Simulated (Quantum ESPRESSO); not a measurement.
# The valence band of KPF6 as photoemission sees it, part 9 of 14

Aim: the valence spectrum of KPF6 from He I to hard X-rays, and which orbitals make each feature.

Quantum ESPRESSO 7.5; DFT, LDA, plane waves, ultrasoft GBRV pseudopotentials, scalar-relativistic.

So far. Step 6 (A coarser DOS mesh: self-consistent run): The run ends at a pressure of -2.11 GPa, with forces up to 0.058 eV/Å. Step 9 (Another volume: self-consistent run): The run ends at a pressure of 7.92 GPa, with forces up to 1.8 eV/Å.

### 10. Another volume: levels for the DOS

The levels for the density of states are solved on the fixed potential, without another SCF cycle.

The input, nscf.in:

```
&control
  calculation = 'nscf'
  prefix = 'pes'
  outdir = './tmp'
  pseudo_dir = './pp'
  verbosity = 'high'
/
&system
  ibrav = 0
  nat = 8
  ntyp = 3
  ecutwfc = 40.0
  ecutrho = 200.0
  occupations = 'smearing'
  nbnd = 48
  smearing = 'fd'
  degauss = 0.00147
/
&electrons
  conv_thr = 4.8e-08
  mixing_beta = 0.5
  electron_maxstep = 120
  diago_full_acc = .true.
/
ATOMIC_SPECIES
K 39.0983 k_lda_v1.4.uspp.F.UPF
P 30.9738 p_lda_v1.5.uspp.F.UPF
F 18.9984 f_lda_v1.4.uspp.F.UPF
CELL_PARAMETERS angstrom
 2.502844912 1.445018184 4.542014924
 -2.502844912 1.445018184 4.542014924
 0.000000000 -2.890036368 4.542014924
ATOMIC_POSITIONS crystal
K 0.500000000 0.500000000 0.500000000
P 0.000000000 0.000000000 0.000000000
F 0.081337980 0.637054720 0.081337980
F 0.081337980 0.081337980 0.637054720
F 0.637054720 0.081337980 0.081337980
F 0.362945280 0.918662020 0.918662020
F 0.918662020 0.918662020 0.362945280
F 0.918662020 0.362945280 0.918662020
K_POINTS automatic
10 10 10 0 0 0
```

Command:

```bash
OMP_NUM_THREADS=1 mpirun -n 4 pw.x -nk 4 -in nscf.in > nscf.out
```

The log of the run:

```text
[banner, memory and clock lines left out]
Program PWSCF v.7.5 starts

          URL

     Atomic positions and unit cell read from directory:
     ./tmp/pes.save/

     Message from routine setup:
     using ibrav=0 with symmetry is DISCOURAGED, use correct ibrav instead

     G-vector sticks info

     bravais-lattice index     =            0
     lattice parameter (alat)  =      10.1734  a.u.
     unit-cell volume          =     665.1256 (a.u.)^3
     number of atoms/cell      =            8
     number of atomic types    =            3
     number of electrons       =        56.00
     number of Kohn-Sham states=           48
     kinetic-energy cutoff     =      40.0000  Ry
     charge density cutoff     =     200.0000  Ry
     Exchange-correlation=  SLA  PZ   NOGX NOGC
                           (   1   1   0   0   0   0   0)

     celldm(1)=  10.173365  celldm(2)=   0.000000  celldm(3)=   0.000000
     celldm(4)=   0.000000  celldm(5)=   0.000000  celldm(6)=   0.000000

     crystal axes: (cart. coord. in units of alat)
               a(1) = (   0.464909   0.268415   0.843690 )
               a(2) = (  -0.464909   0.268415   0.843690 )
               a(3) = (   0.000000  -0.536831   0.843690 )

     reciprocal axes: (cart. coord. in units 2 pi/alat)
               b(1) = (  1.075479  0.620928  0.395090 )
               b(2) = ( -1.075479  0.620928  0.395090 )
               b(3) = ( -0.000000 -1.241856  0.395090 )

     PseudoPot. # 1 for K  read from file:
     ./pp/k_lda_v1.4.uspp.F.UPF
     Pseudo is Ultrasoft + core correction, Zval =  9.0
     Generated by new atomic code, or converted to UPF format
     Using radial grid of  841 points,  6 beta functions with:
                l(1) =   0
                l(2) =   0
                l(3) =   1
                l(4) =   1
                l(5) =   2
                l(6) =   2
     Q(r) pseudized with  6 coefficients,  rinner =    1.500   1.500   1.500
                                                       1.500   1.500

     PseudoPot. # 2 for P  read from file:
     ./pp/p_lda_v1.5.uspp.F.UPF
     Pseudo is Ultrasoft + core correction, Zval =  5.0
     Generated by new atomic code, or converted to UPF format
     Using radial grid of  903 points,  6 beta functions with:
                l(1) =   0
                l(2) =   0
                l(3) =   1
                l(4) =   1
                l(5) =   2
                l(6) =   2
     Q(r) pseudized with  8 coefficients,  rinner =    1.300   1.300   1.300
                                                       1.300   1.300

     PseudoPot. # 3 for F  read from file:
     ./pp/f_lda_v1.4.uspp.F.UPF
     Pseudo is Ultrasoft, Zval =  7.0
     Generated by new atomic code, or converted to UPF format
     Using radial grid of  799 points,  4 beta functions with:
                l(1) =   0
                l(2) =   0
                l(3) =   1
                l(4) =   1
     Q(r) pseudized with  8 coefficients,  rinner =    0.950   0.950   0.950

     atomic species   valence    mass     pseudopotential
     K                 9.00    39.09830     K ( 1.00)
     P                 5.00    30.97380     P ( 1.00)
     F                 7.00    18.99840     F ( 1.00)

     12 Sym. Ops., with inversion, found

                                    s                        frac. trans.

      isym =  1     identity

 cryst.   s( 1) = (     1          0          0      )
                  (     0          1          0      )
                  (     0          0          1      )

 cart.    s( 1) = (  1.0000000  0.0000000 -0.0000000 )
                  (  0.0000000  1.0000000 -0.0000000 )
                  (  0.0000000 -0.0000000  1.0000000 )

      isym =  2     180 deg rotation - cart. axis [1,0,0]

 cryst.   s( 2) = (     0         -1          0      )
                  (    -1          0          0      )
                  (     0          0         -1      )

 cart.    s( 2) = (  1.0000000 -0.0000000  0.0000000 )
                  (  0.0000000 -1.0000000  0.0000000 )
                  (  0.0000000  0.0000000 -1.0000000 )

      isym =  3     120 deg rotation - cryst. axis [0,0,1]

 cryst.   s( 3) = (     0          1          0      )
                  (     0          0          1      )
                  (     1          0          0      )

 cart.    s( 3) = ( -0.5000000 -0.8660254 -0.0000000 )
                  (  0.8660254 -0.5000000 -0.0000000 )
                  (  0.0000000  0.0000000  1.0000000 )

      isym =  4     120 deg rotation - cryst. axis [0,0,-1]

 cryst.   s( 4) = (     0          0          1      )
                  (     1          0          0      )
                  (     0          1          0      )

 cart.    s( 4) = ( -0.5000000  0.8660254 -0.0000000 )
                  ( -0.8660254 -0.5000000 -0.0000000 )
                  ( -0.0000000 -0.0000000  1.0000000 )

      isym =  5     180 deg rotation - cryst. axis [0,1,0]

 cryst.   s( 5) = (    -1          0          0      )
[...]
cart.    s( 5) = ( -0.5000000 -0.8660254  0.0000000 )
[...]
isym =  6     180 deg rotation - cryst. axis [1,1,0]

 cryst.   s( 6) = (     0          0         -1      )
[...]
cart.    s( 6) = ( -0.5000000  0.8660254  0.0000000 )
[...]
isym =  7     inversion

 cryst.   s( 7) = (    -1          0          0      )
[...]
cart.    s( 7) = ( -1.0000000 -0.0000000  0.0000000 )
[...]
isym =  8     inv. 180 deg rotation - cart. axis [1,0,0]

 cryst.   s( 8) = (     0          1          0      )
[...]
cart.    s( 8) = ( -1.0000000  0.0000000 -0.0000000 )
[...]
isym =  9     inv. 120 deg rotation - cryst. axis [0,0,1]

 cryst.   s( 9) = (     0         -1          0      )
[...]
cart.    s( 9) = (  0.5000000  0.8660254  0.0000000 )
[...]
isym = 10     inv. 120 deg rotation - cryst. axis [0,0,-1]

 cryst.   s(10) = (     0          0         -1      )
[...]
cart.    s(10) = (  0.5000000 -0.8660254  0.0000000 )
[...]
isym = 11     inv. 180 deg rotation - cryst. axis [0,1,0]

 cryst.   s(11) = (     1          0          0      )
                  (     0          0          1      )
                  (     0          1          0      )

 cart.    s(11) = (  0.5000000  0.8660254 -0.0000000 )
                  (  0.8660254 -0.5000000 -0.0000000 )
                  (  0.0000000 -0.0000000  1.0000000 )

      isym = 12     inv. 180 deg rotation - cryst. axis [1,1,0]

 cryst.   s(12) = (     0          0          1      )
[...]
occupation numbers
[...]
k =-0.1075-0.3105 0.1580 (  2847 PWs)   bands (ev):

[...]
occupation numbers
[...]
k =-0.1075-0.4346 0.1975 (  2850 PWs)   bands (ev):

[...]
occupation numbers
[...]
k =-0.1075 0.6830-0.1580 (  2842 PWs)   bands (ev):

[...]
occupation numbers
[...]
k =-0.1075 0.5588-0.1185 (  2840 PWs)   bands (ev):

[...]
occupation numbers
[...]
k =-0.1075 0.4346-0.0790 (  2854 PWs)   bands (ev):

[...]
occupation numbers
[...]
k =-0.1075 0.3105-0.0395 (  2838 PWs)   bands (ev):

[...]
occupation numbers
[...]
k =-0.1075 0.1863 0.0000 (  2847 PWs)   bands (ev):

[...]
occupation numbers
[...]
k =-0.2151-0.1242 0.1580 (  2845 PWs)   bands (ev):

[...]
occupation numbers
[...]
k =-0.2151-0.2484 0.1975 (  2842 PWs)   bands (ev):

[...]
k =-0.2151-0.3726 0.2371 (  2843 PWs)   bands (ev):

[...]
k =-0.2151 0.7451-0.1185 (  2847 PWs)   bands (ev):

[...]
k =-0.2151 0.6209-0.0790 (  2841 PWs)   bands (ev):

[...]
k =-0.2151 0.4967-0.0395 (  2840 PWs)   bands (ev):

[...]
k =-0.2151 0.3726 0.0000 (  2825 PWs)   bands (ev):

[...]
k =-0.3226-0.1863 0.2371 (  2844 PWs)   bands (ev):

[...]
k =-0.3226-0.3105 0.2766 (  2844 PWs)   bands (ev):

[...]
k =-0.3226 0.8072-0.0790 (  2836 PWs)   bands (ev):

[...]
k =-0.3226 0.6830-0.0395 (  2845 PWs)   bands (ev):

[...]
k =-0.3226 0.5588-0.0000 (  2846 PWs)   bands (ev):

[...]
k =-0.4302-0.2484 0.3161 (  2836 PWs)   bands (ev):

[...]
k =-0.4302 0.8693-0.0395 (  2826 PWs)   bands (ev):

[...]
k =-0.4302 0.7451 0.0000 (  2848 PWs)   bands (ev):

[...]
k = 0.5377 0.3105-0.3951 (  2812 PWs)   bands (ev):

[...]
k =-0.0000-0.0000 0.1185 (  2861 PWs)   bands (ev):

[...]
k =-0.0000-0.1242 0.1580 (  2852 PWs)   bands (ev):

[...]
k = 0.0000 0.7451-0.1185 (  2838 PWs)   bands (ev):

[...]
k = 0.0000 0.6209-0.0790 (  2822 PWs)   bands (ev):

[...]
k = 0.0000 0.4967-0.0395 (  2845 PWs)   bands (ev):

[...]
k = 0.0000 0.3726 0.0000 (  2846 PWs)   bands (ev):

[...]
k = 0.0000 0.2484 0.0395 (  2839 PWs)   bands (ev):

[...]
k =-0.1075 0.8072-0.0790 (  2846 PWs)   bands (ev):

[...]
k =-0.1075 0.6830-0.0395 (  2830 PWs)   bands (ev):

[...]
k =-0.1075 0.5588-0.0000 (  2837 PWs)   bands (ev):

[...]
k =-0.1075 0.4346 0.0395 (  2839 PWs)   bands (ev):

[...]
k =-0.1075 0.3105 0.0790 (  2839 PWs)   bands (ev):

[...]
k =-0.2151-0.2484 0.3161 (  2853 PWs)   bands (ev):

[...]
k =-0.2151 0.8693-0.0395 (  2844 PWs)   bands (ev):

[...]
k =-0.2151 0.7451-0.0000 (  2832 PWs)   bands (ev):

[...]
k =-0.2151 0.6209 0.0395 (  2833 PWs)   bands (ev):

[...]
k =-0.2151 0.4967 0.0790 (  2836 PWs)   bands (ev):

[...]
k =-0.2151 0.3726 0.1185 (  2841 PWs)   bands (ev):

[...]
k =-0.3226-0.1863 0.3556 (  2845 PWs)   bands (ev):

[...]
k =-0.3226 0.9314 0.0000 (  2838 PWs)   bands (ev):

[...]
k =-0.3226 0.8072 0.0395 (  2840 PWs)   bands (ev):

[...]
k =-0.3226 0.6830 0.0790 (  2836 PWs)   bands (ev):

[...]
k =-0.3226 0.5588 0.1185 (  2844 PWs)   bands (ev):

[...]
k =-0.3226 0.4346 0.1580 (  2850 PWs)   bands (ev):

[...]
k = 0.6453 0.3726-0.3556 (  2828 PWs)   bands (ev):

[...]
k = 0.6453 0.2484-0.3161 (  2830 PWs)   bands (ev):

[...]
k = 0.6453 0.1242-0.2766 (  2840 PWs)   bands (ev):

[...]
k = 0.6453-0.0000-0.2371 (  2848 PWs)   bands (ev):

[...]
k = 0.6453-0.1242-0.1975 (  2846 PWs)   bands (ev):

[...]
k = 0.5377 0.3105-0.2766 (  2826 PWs)   bands (ev):

[...]
k = 0.5377 0.1863-0.2371 (  2835 PWs)   bands (ev):

[...]
k = 0.5377 0.0621-0.1975 (  2848 PWs)   bands (ev):

[...]
k = 0.4302 0.2484-0.1975 (  2842 PWs)   bands (ev):

[...]
k = 0.4302 0.1242-0.1580 (  2843 PWs)   bands (ev):

[...]
k = 0.3226 0.1863-0.1185 (  2849 PWs)   bands (ev):

[...]
k =-0.0000-0.0000 0.2371 (  2861 PWs)   bands (ev):

[...]
k =-0.0000-0.1242 0.2766 (  2848 PWs)   bands (ev):

[...]
k =-0.0000-0.2484 0.3161 (  2853 PWs)   bands (ev):

[...]
k = 0.0000 0.8693-0.0395 (  2842 PWs)   bands (ev):

[...]
k = 0.0000 0.7451 0.0000 (  2837 PWs)   bands (ev):

[...]
k = 0.0000 0.6209 0.0395 (  2819 PWs)   bands (ev):

[...]
k = 0.0000 0.4967 0.0790 (  2850 PWs)   bands (ev):

[...]
k =-0.1075-0.0621 0.3161 (  2839 PWs)   bands (ev):

[...]
k =-0.1075-0.1863 0.3556 (  2858 PWs)   bands (ev):

[...]
occupation numbers
[...]
k =-0.1075 0.9314 0.0000 (  2844 PWs)   bands (ev):

[...]
occupation numbers
[...]
k =-0.1075 0.8072 0.0395 (  2832 PWs)   bands (ev):

[...]
occupation numbers
[...]
k =-0.1075 0.6830 0.0790 (  2832 PWs)   bands (ev):

[...]
occupation numbers
[...]
k =-0.1075 0.5588 0.1185 (  2835 PWs)   bands (ev):

[...]
occupation numbers
[...]
k =-0.2151-0.1242 0.3951 (  2860 PWs)   bands (ev):

[...]
occupation numbers
[...]
k =-0.2151 0.9935 0.0395 (  2848 PWs)   bands (ev):

[...]
occupation numbers
[...]
k =-0.2151 0.8693 0.0790 (  2829 PWs)   bands (ev):

[...]
-7.7411  -7.7289  -6.8649  -4.6564  -4.5423  -4.3279  -2.9544  -2.7564
    -2.5566  -1.9583  -1.5586  -0.6993  -0.6617  -0.4578  -0.3522  -0.2686
    -0.1411   0.6709   0.8155   1.0067  11.5371  12.1505  12.5423  12.7549
    13.0678  13.6792  13.7342  14.1471  14.7429  15.8490  16.6715  17.2591
    17.6363  17.9942  18.4141  19.2337  19.5243  19.7725  19.8217  20.4889

     occupation numbers
     1.0000   1.0000   1.0000   1.0000   1.0000   1.0000   1.0000   1.0000
     1.0000   1.0000   1.0000   1.0000   1.0000   1.0000   1.0000   1.0000
     1.0000   1.0000   1.0000   1.0000   1.0000   1.0000   1.0000   1.0000
     1.0000   1.0000   1.0000   1.0000
```

Run time: 2.1 min. Hardware: 4 MPI ranks of Intel Xeon Platinum 8375C at 2.90GHz (Ice Lake), shared host.

This step gave:

* Fermi energy: 4.502 eV

(Continued in part 10 of 14.)

[Logs are printed without paths, hosts, clocks, repeated set-up lines and the standing remarks that a program may print on its own settings, such as how far it seeks lower states.]

[Hosts, paths, dates, database ids (printed as entryN), source tags and the programs' standing remarks are cut or masked in the printed files.]

[Maps of the electrostatic potential energy from the unnamed code leave out the sawtooth potential of an applied field or a dipole correction, so their vacuum need not be flat; work functions include it.]

[Peak lists hold at most the 14 tallest peaks of each spectrum; further lines can be left out.]
